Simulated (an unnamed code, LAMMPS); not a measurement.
# A vacancy of Ge at several sites of amorphous 29Ga2O3-71GeO2 (mol %) (86 atoms)

Aim: make a vacancy of Ge at several sites of amorphous 29Ga2O3-71GeO2 (mol %) (86 atoms), relax each, and compare their energies.

Method: Kohn-Sham DFT, PBEsol, PAW (set soft_2), plane waves, in the unnamed code.

## Step 1: Starting point

The cell holds 86 atoms: 14 Ga, 17 Ge and 55 O. Its edges and angles: a = 10.551 Å, b = 10.551 Å, c = 10.551 Å, α = 90.0°, β = 90.0°, γ = 90.0°. 86 atoms (14 Fe, 17 Ge, 55 O) placed at random at 4.17 g/cm³, melted at 5000 K for 10 ps at fixed volume with the Morse and Coulomb pair potential with partial charges (Pedone, Malavasi, Menziani, Cormack and Segre, J. Phys. Chem. B 110, 11780 (2006)). Quenched from 5000 K to 300 K at 100 K/ps and fixed volume, held 5 ps, then minimised at fixed cell. Then Fe was replaced by Ga and the cell scaled by 1.006 (the potential has no terms for the new elements, so the cell is a start for a DFT relaxation).

What the set-up can't give: The quench rate of 100 K/ps is many orders above laboratory rates, so the cell is likely richer in defects and strain than a real sample. The starting topology of bonds comes from the classical model, and needn't be the one that DFT or experiment would give. Only the Γ point is sampled, in a cell whose shortest periodic width is 11 Å.

## Step 2: Single point at the start

A single point comes first, to see the forces before anything moves.

File input.yaml:

```yaml
crystal:
  lattice:
    - [10.55103, 0.0, 0.0]
    - [0.0, 10.55103, 0.0]
    - [0.0, 0.0, 10.55103]
  atoms:
    - { symbol: Ga, position: [0.17149, 0.4034, 0.70025] }
    - { symbol: Ga, position: [0.72837, 0.04088, 0.46146] }
    - { symbol: Ga, position: [0.81869, 0.6188, 0.06303] }
    - { symbol: Ga, position: [0.67729, 0.28319, 0.72568] }
    - { symbol: Ga, position: [0.53044, 0.71339, 0.10118] }
    - { symbol: Ga, position: [0.41147, 0.22924, 0.88956] }
    - { symbol: Ga, position: [0.07839, 0.52435, 0.9682] }
    - { symbol: Ga, position: [0.79019, 0.89529, 0.24144] }
    - { symbol: Ga, position: [0.39087, 0.25011, 0.59485] }
    - { symbol: Ga, position: [0.62075, 0.52595, 0.87829] }
    - { symbol: Ga, position: [0.57655, 0.35708, 0.07674] }
    - { symbol: Ga, position: [0.33912, 0.46717, 0.18216] }
    - { symbol: Ga, position: [0.44839, 0.02861, 0.4005] }
    - { symbol: Ga, position: [0.51084, 0.5781, 0.59145] }
    - { symbol: Ge, position: [0.03962, 0.95894, 0.85337] }
    - { symbol: Ge, position: [0.14277, 0.05191, 0.55425] }
    - { symbol: Ge, position: [0.34922, 0.58413, 0.90534] }
    - { symbol: Ge, position: [0.5727, 0.3419, 0.39656] }
    - { symbol: Ge, position: [0.10461, 0.91021, 0.27106] }
    - { symbol: Ge, position: [0.57002, 0.03149, 0.13344] }
    - { symbol: Ge, position: [0.05458, 0.60808, 0.28173] }
    - { symbol: Ge, position: [0.3308, 0.72109, 0.35959] }
    - { symbol: Ge, position: [0.92608, 0.24151, 0.95678] }
    - { symbol: Ge, position: [0.865, 0.25493, 0.27862] }
    - { symbol: Ge, position: [0.53391, 0.99622, 0.70237] }
    - { symbol: Ge, position: [0.29012, 0.15595, 0.14609] }
    - { symbol: Ge, position: [0.14747, 0.33328, 0.39795] }
    - { symbol: Ge, position: [0.80837, 0.70407, 0.48153] }
    - { symbol: Ge, position: [0.7434, 0.87225, 0.91321] }
    - { symbol: Ge, position: [0.33896, 0.90698, 0.93784] }
    - { symbol: Ge, position: [0.8846, 0.5466, 0.73081] }
    - { symbol: O, position: [0.90234, 0.86996, 0.87936] }
    - { symbol: O, position: [0.71429, 0.47537, 0.04193] }
    - { symbol: O, position: [0.68229, 0.71558, 0.93251] }
    - { symbol: O, position: [0.41078, 0.93414, 0.78896] }
    - { symbol: O, position: [0.66065, 0.94622, 0.79449] }
    - { symbol: O, position: [0.71791, 0.31469, 0.32633] }
    - { symbol: O, position: [0.08161, 0.99967, 0.69703] }
    - { symbol: O, position: [0.53633, 0.39959, 0.55078] }
    - { symbol: O, position: [0.65962, 0.63716, 0.49543] }
    - { symbol: O, position: [0.33426, 0.0791, 0.98079] }
    - { symbol: O, position: [0.72923, 0.18219, 0.57744] }
    - { symbol: O, position: [0.80588, 0.2564, 0.84891] }
    - { symbol: O, position: [0.55042, 0.35047, 0.87429] }
    - { symbol: O, position: [0.88141, 0.25304, 0.1152] }
    - { symbol: O, position: [0.56514, 0.9726, 0.54578] }
    - { symbol: O, position: [0.48783, 0.90036, 0.06527] }
    - { symbol: O, position: [0.2327, 0.26052, 0.27144] }
    - { symbol: O, position: [0.85396, 0.09841, 0.32784] }
    - { symbol: O, position: [0.49405, 0.20298, 0.43552] }
    - { symbol: O, position: [0.10465, 0.9543, 0.42826] }
    - { symbol: O, position: [0.35706, 0.30194, 0.06341] }
    - { symbol: O, position: [0.96343, 0.8656, 0.20464] }
    - { symbol: O, position: [0.00245, 0.45313, 0.67214] }
    - { symbol: O, position: [0.73114, 0.48391, 0.73807] }
    - { symbol: O, position: [0.21603, 0.54131, 0.81513] }
    - { symbol: O, position: [0.10076, 0.20223, 0.5035] }
    - { symbol: O, position: [0.18276, 0.02608, 0.18653] }
    - { symbol: O, position: [0.63013, 0.99339, 0.28539] }
    - { symbol: O, position: [0.29837, 0.28804, 0.75951] }
    - { symbol: O, position: [0.72227, 0.95164, 0.05875] }
    - { symbol: O, position: [0.30784, 0.07958, 0.55439] }
    - { symbol: O, position: [0.59176, 0.17718, 0.06232] }
    - { symbol: O, position: [0.98899, 0.34592, 0.33535] }
    - { symbol: O, position: [0.48053, 0.5397, 0.01635] }
    - { symbol: O, position: [0.40974, 0.65626, 0.23263] }
    - { symbol: O, position: [0.98793, 0.58566, 0.13406] }
    - { symbol: O, position: [0.796, 0.86059, 0.43408] }
    - { symbol: O, position: [0.46837, 0.57934, 0.77387] }
    - { symbol: O, position: [0.25668, 0.375, 0.52568] }
    - { symbol: O, position: [0.49633, 0.40281, 0.262] }
    - { symbol: O, position: [0.36836, 0.87644, 0.36485] }
    - { symbol: O, position: [0.16551, 0.74346, 0.29476] }
    - { symbol: O, position: [0.91802, 0.58326, 0.88906] }
    - { symbol: O, position: [0.36488, 0.74098, 0.94932] }
    - { symbol: O, position: [0.23943, 0.54046, 0.04756] }
    - { symbol: O, position: [0.92881, 0.64024, 0.3824] }
    - { symbol: O, position: [0.8674, 0.67694, 0.63366] }
    - { symbol: O, position: [0.4262, 0.09254, 0.21619] }
    - { symbol: O, position: [0.17769, 0.50062, 0.31501] }
    - { symbol: O, position: [0.7105, 0.72288, 0.17975] }
    - { symbol: O, position: [0.0439, 0.35386, 0.93482] }
    - { symbol: O, position: [0.17248, 0.89242, 0.92014] }
    - { symbol: O, position: [0.37423, 0.64695, 0.49494] }
    - { symbol: O, position: [0.51271, 0.15926, 0.7248] }
    - { symbol: O, position: [0.99919, 0.09852, 0.92832] }
kpoints:
  mp_grid: { grid: [1, 1, 1] }
hamiltonian:
  xc: pbesol
scf:
  occupations: { method: fixed }
output:
  forces: true
```

Run with:

```sh
> dft run input.yaml --threads 4 --pin off --max-ram 8192MiB --backend cpu --events-out ev --progress --plain --runs-dir out
```

Numbers of over 12 decimals in the logs are rounded to 6 here.

What it wrote:

```text
[...]
Pseudopotentials: kind: paw
Pseudopotential: Ga, paw, valence charge 13, recommended cutoff 420 eV (normal), Ga.paw
Pseudopotential: Ge, paw, valence charge 14, recommended cutoff 420 eV (normal), Ge.paw
Pseudopotential: O, paw, valence charge 6, recommended cutoff 420 eV (normal), O.paw
[... 3 lines on functional and potentials left out ...]
Crystal: 86 atoms, lattice volume = 1174.585 Å³
Basis set: ecut = 420 eV, 22983 PW (Γ), exchange–correlation on 144×144×144 points (8 copies of the dense FFT grid, shifted against one another)
Bands: 461, of which v1, the nominal top of the filled ones, is band 375 counted from 1 (374 counted from 0)
Symmetry: 1 space group operations
Space group: P1 (ITA 1), of the structure as read, at distance tolerance 1.1e-4 Å
k-points: 1
[... 10 lines on functional and potentials left out ...]
Initial density: superposition of atomic densities (neutral atoms: chi_scale 0, normalization atom), corrected by the library's trained network
Initial wavefunctions: pseudopotential atomic-orbital guess
[...]
SCF iter   1: F=—  HF=-155552.089800 eV  |F-HF|=—  |Δ(HF+E_count)|=         —  Δρ=1.38e-2  dr2=1.74e0  ethr=1.77e-3  ⟨swp⟩=5.0  Hψ=1452  notcnv=0  defer=83
preconditioner: auto → Resta (q_TF=auto, 2.532 Å⁻¹)  ε∞=3.4  [insulator: Δε(μ)=0.548 eV  Ē_g=19.035 eV  n_scr=340 (ndim 8)  ℏωp=29.7 eV  f_vac=0.190  ε∞_Penn≈3.4]
[...]
SCF iter  11: F=—  HF=-155551.616709 eV  |F-HF|=—  |Δ(HF+E_count)|=   5.94e-7  Δρ=2.74e-6  dr2=1.03e-7  ethr=7.80e-11  ⟨swp⟩=2.0  Hψ=644  notcnv=0  defer=78
SCF iter  12: F=-155551.616709 eV  HF=-155551.616709 eV  |F-HF|=2.37e-8  |Δ(HF+E_count)|=   7.83e-8  Δρ=1.14e-6  dr2=1.94e-8  ethr=1.33e-11  ⟨swp⟩=3.0  Hψ=1215  notcnv=0
SCF 1 converged in 12 iterations: F = -155551.616709 eV  dr2 = 1.94e-8
[...]
SCF converged after 12 iterations
Free energy (F): -155551.616709 eV
Harris-Foulkes:  -155551.616709 eV  (|F-HF|=2.37e-8)
Internal energy: -155551.616709 eV  (E = F + TS)
E sigma→0 (E₀):  -155551.616709 eV
Fermi energy:    5.217079 eV
--- Per-component energies (eV) ---
[...]
Σ components = -155551.616709   (vs F -155551.616709, Δ=0.00e0)
--- Forces (eV/Å), atoms counted from 1 ---
  atom   1  Ga    -0.13865235     0.17702303     0.07426620
  atom   2  Ga     0.48931430     1.32871097     0.79253344
  atom   3  Ga    -1.10895918     0.08539647     0.15119483
  atom   4  Ga     1.62909137    -1.38062904     0.51548068
[...]
atom  86  O      0.69881162    -0.37718374     0.48349663
  max |Σ_I F_I| component: 4.55e-5 eV/Å
```

It took 17 s on 4 threads of Arm Neoverse V2, shared host; peak memory 1.7 GiB.

In the SCF lines HF is the Harris–Foulkes energy and dr2 the Hartree energy of the density residual, in eV; the loop may stop once dr2 is under the threshold and the program's other checks hold. Hψ counts applications of the Hamiltonian.

The r.m.s. force at the start is 0.86 eV/Å.

## Step 3: Relaxation

The atoms are relaxed in the fixed cell, aiming at the force tolerance of the input.

File input.yaml:

```yaml
crystal:
  lattice:
    - [10.55103, 0.0, 0.0]
    - [0.0, 10.55103, 0.0]
    - [0.0, 0.0, 10.55103]
  atoms:
    [... the 86 atom lines of step 2 ...]
kpoints:
  mp_grid: { grid: [1, 1, 1] }
hamiltonian:
  xc: pbesol
scf:
  occupations: { method: fixed }
output:
  forces: true
relax:
  f_tol: 0.05
  max_steps: 120
```

What it wrote:

```text
[...]
Crystal: 86 atoms, lattice volume = 1174.585 Å³
Basis set: ecut = 420 eV, 22983 PW (Γ), exchange–correlation on 144×144×144 points (8 copies of the dense FFT grid, shifted against one another)
Bands: 461, of which v1, the nominal top of the filled ones, is band 375 counted from 1 (374 counted from 0)
Symmetry: 1 space group operations
[...]
k-points: 1
[...]
SCF iter   1: F=—  HF=-155552.089800 eV  |F-HF|=—  |Δ(HF+E_count)|=         —  Δρ=1.38e-2  dr2=1.74e0  ethr=1.77e-3  ⟨swp⟩=5.0  Hψ=1452  notcnv=0  defer=83
[...]
SCF iter   6: F=—  HF=-155551.616594 eV  |F-HF|=—  |Δ(HF+E_count)|=   7.73e-7  Δρ=1.02e-4  dr2=1.48e-4  ethr=1.30e-7  ⟨swp⟩=2.0  Hψ=736  notcnv=0  defer=84
SCF iter   7: F=-155551.616675 eV  HF=-155551.616693 eV  |F-HF|=1.84e-5  |Δ(HF+E_count)|=   9.92e-5  Δρ=6.66e-5  dr2=5.64e-5  ethr=8.33e-9  ⟨swp⟩=2.0  Hψ=1593  notcnv=0
SCF 1 converged in 7 iterations: F = -155551.616675 eV  dr2 = 5.64e-5
[...]
relax step   1: F+E_penalty+E_count = -155551.61667469 eV  Δ(F+E_penalty+E_count) = +0.000e0 eV  max|allowed force component| = 2.397e0 eV/Å  Δτ_max = 0.0000 Å  (7 SCF iters, dr2 threshold 6.25e-5 eV, accepted)
[...]
relax step   2: F+E_penalty+E_count = -155555.25066142 eV  Δ(F+E_penalty+E_count) = -3.634e0 eV  max|allowed force component| = 1.224e0 eV/Å  Δτ_max = 0.1603 Å  (8 SCF iters, dr2 threshold 1.00e-4 eV, accepted)
[...]
relax step   3: F+E_penalty+E_count = -155556.78062616 eV  Δ(F+E_penalty+E_count) = -1.530e0 eV  max|allowed force component| = 5.606e-1 eV/Å  Δτ_max = 0.1945 Å  (8 SCF iters, dr2 threshold 9.37e-5 eV, accepted)
relax step   4: F+E_penalty+E_count = -155557.40483017 eV  Δ(F+E_penalty+E_count) = -6.242e-1 eV  max|allowed force component| = 3.813e-1 eV/Å  Δτ_max = 0.2000 Å  (7 SCF iters, dr2 threshold 6.59e-5 eV, accepted)
relax step   5: F+E_penalty+E_count = -155557.84549772 eV  Δ(F+E_penalty+E_count) = -4.407e-1 eV  max|allowed force component| = 2.774e-1 eV/Å  Δτ_max = 0.2000 Å  (8 SCF iters, dr2 threshold 3.05e-5 eV, accepted)
relax step   6: F+E_penalty+E_count = -155558.11207433 eV  Δ(F+E_penalty+E_count) = -2.666e-1 eV  max|allowed force component| = 2.456e-1 eV/Å  Δτ_max = 0.2000 Å  (8 SCF iters, dr2 threshold 3.56e-5 eV, accepted)
relax step   7: F+E_penalty+E_count = -155558.13639206 eV  Δ(F+E_penalty+E_count) = -2.432e-2 eV  max|allowed force component| = 9.739e-1 eV/Å  Δτ_max = 0.1888 Å  (8 SCF iters, dr2 threshold 3.19e-5 eV, accepted)
relax step   8: F+E_penalty+E_count = -155558.50497363 eV  Δ(F+E_penalty+E_count) = -3.686e-1 eV  max|allowed force component| = 2.008e-1 eV/Å  Δτ_max = 0.2000 Å  (7 SCF iters, dr2 threshold 1.00e-4 eV, accepted)
relax step   9: F+E_penalty+E_count = -155558.66067839 eV  Δ(F+E_penalty+E_count) = -1.557e-1 eV  max|allowed force component| = 2.178e-1 eV/Å  Δτ_max = 0.2000 Å  (9 SCF iters, dr2 threshold 2.52e-6 eV, accepted)
relax step  10: F+E_penalty+E_count = -155558.74312056 eV  Δ(F+E_penalty+E_count) = -8.244e-2 eV  max|allowed force component| = 2.345e-1 eV/Å  Δτ_max = 0.1952 Å  (9 SCF iters, dr2 threshold 2.97e-6 eV, accepted)
relax step  11: F+E_penalty+E_count = -155558.87468877 eV  Δ(F+E_penalty+E_count) = -1.316e-1 eV  max|allowed force component| = 1.847e-1 eV/Å  Δτ_max = 0.2000 Å  (6 SCF iters, dr2 threshold 5.50e-5 eV, accepted)
relax step  12: F+E_penalty+E_count = -155559.00600957 eV  Δ(F+E_penalty+E_count) = -1.313e-1 eV  max|allowed force component| = 2.082e-1 eV/Å  Δτ_max = 0.1950 Å  (7 SCF iters, dr2 threshold 2.11e-5 eV, accepted)
relax step  13: F+E_penalty+E_count = -155559.11488626 eV  Δ(F+E_penalty+E_count) = -1.089e-1 eV  max|allowed force component| = 1.489e-1 eV/Å  Δτ_max = 0.2000 Å  (7 SCF iters, dr2 threshold 2.69e-5 eV, accepted)
relax step  14: F+E_penalty+E_count = -155559.13865151 eV  Δ(F+E_penalty+E_count) = -2.377e-2 eV  max|allowed force component| = 2.324e-1 eV/Å  Δτ_max = 0.1674 Å  (8 SCF iters, dr2 threshold 1.14e-5 eV, accepted)
relax step  15: F+E_penalty+E_count = -155559.19221422 eV  Δ(F+E_penalty+E_count) = -5.356e-2 eV  max|allowed force component| = 3.144e-1 eV/Å  Δτ_max = 0.2000 Å  (7 SCF iters, dr2 threshold 2.76e-5 eV, accepted)
relax step  16: F+E_penalty+E_count = -155559.24119020 eV  Δ(F+E_penalty+E_count) = -4.898e-2 eV  max|allowed force component| = 3.278e-1 eV/Å  Δτ_max = 0.0807 Å  (6 SCF iters, dr2 threshold 9.88e-5 eV, accepted)
relax step  17: F+E_penalty+E_count = -155559.24666408 eV  Δ(F+E_penalty+E_count) = -5.474e-3 eV  max|allowed force component| = 4.423e-1 eV/Å  Δτ_max = 0.0714 Å  (6 SCF iters, dr2 threshold 1.00e-4 eV, accepted)
relax step  18: F+E_penalty+E_count = -155559.26661991 eV  Δ(F+E_penalty+E_count) = -1.996e-2 eV  max|allowed force component| = 8.251e-2 eV/Å  Δτ_max = 0.1045 Å  (6 SCF iters, dr2 threshold 1.00e-4 eV, accepted)
relax step  19: F+E_penalty+E_count = -155559.27060120 eV  Δ(F+E_penalty+E_count) = -3.981e-3 eV  max|allowed force component| = 5.998e-2 eV/Å  Δτ_max = 0.0589 Å  (9 SCF iters, accepted)
[...]
relax step  20: F+E_penalty+E_count = -155559.27549798 eV  Δ(F+E_penalty+E_count) = -4.897e-3 eV  max|allowed force component| = 2.859e-2 eV/Å  Δτ_max = 0.0377 Å  (9 SCF iters, accepted)
SCF converged after 9 iterations
Free energy (F): -155559.275498 eV
[...]
Internal energy: -155559.275498 eV  (E = F + TS)
E sigma→0 (E₀):  -155559.275498 eV
Fermi energy:    4.508734 eV
[...]
Σ components = -155559.275498   (vs F -155559.275498, Δ=0.00e0)
--- Forces (eV/Å), atoms counted from 1 ---
  atom   1  Ga    -0.01145369     0.00628084     0.00278445
  atom   2  Ga    -0.01275979    -0.01083921    -0.00477159
  atom   3  Ga     0.00331273     0.00644753     0.00333893
  atom   4  Ga    -0.00441972     0.01775540     0.00768555
[...]
atom  86  O      0.01405567    -0.00524534     0.00060955
  max |Σ_I F_I| component: 3.90e-5 eV/Å
--- Relaxed structure (20 steps of the walk, 20 accepted, 0 SCFs on fresh bases) ---
  F+E_penalty+E_count = -155559.27549798 eV   max|allowed force component| = 2.859e-2 eV/Å
  atoms:
    - { symbol: Ga, position: [0.178504, 0.420567, 0.706370] }
    - { symbol: Ga, position: [0.767622, 0.041535, 0.510536] }
    - { symbol: Ga, position: [0.820037, 0.617225, 0.059888] }
    - { symbol: Ga, position: [0.730954, 0.257543, 0.745069] }
[...]
- { symbol: O, position: [1.054673, 0.104052, 0.941090] }
```

Elapsed: 4.1 min, on 4 threads; peak memory 1.6 GiB; 16 min of CPU time.

The relaxation converged after 20 steps, 7.66 eV below its start, with a largest force component of 0.029 eV/Å.

(Continued in part 2 of 4.)

[Logs are printed without paths, hosts, clocks, repeated set-up lines and the standing remarks that a program may print on its own settings, such as how far it seeks lower states.]

[Hosts, paths, dates, database ids (printed as entryN), source tags and the programs' standing remarks are cut or masked in the printed files.]
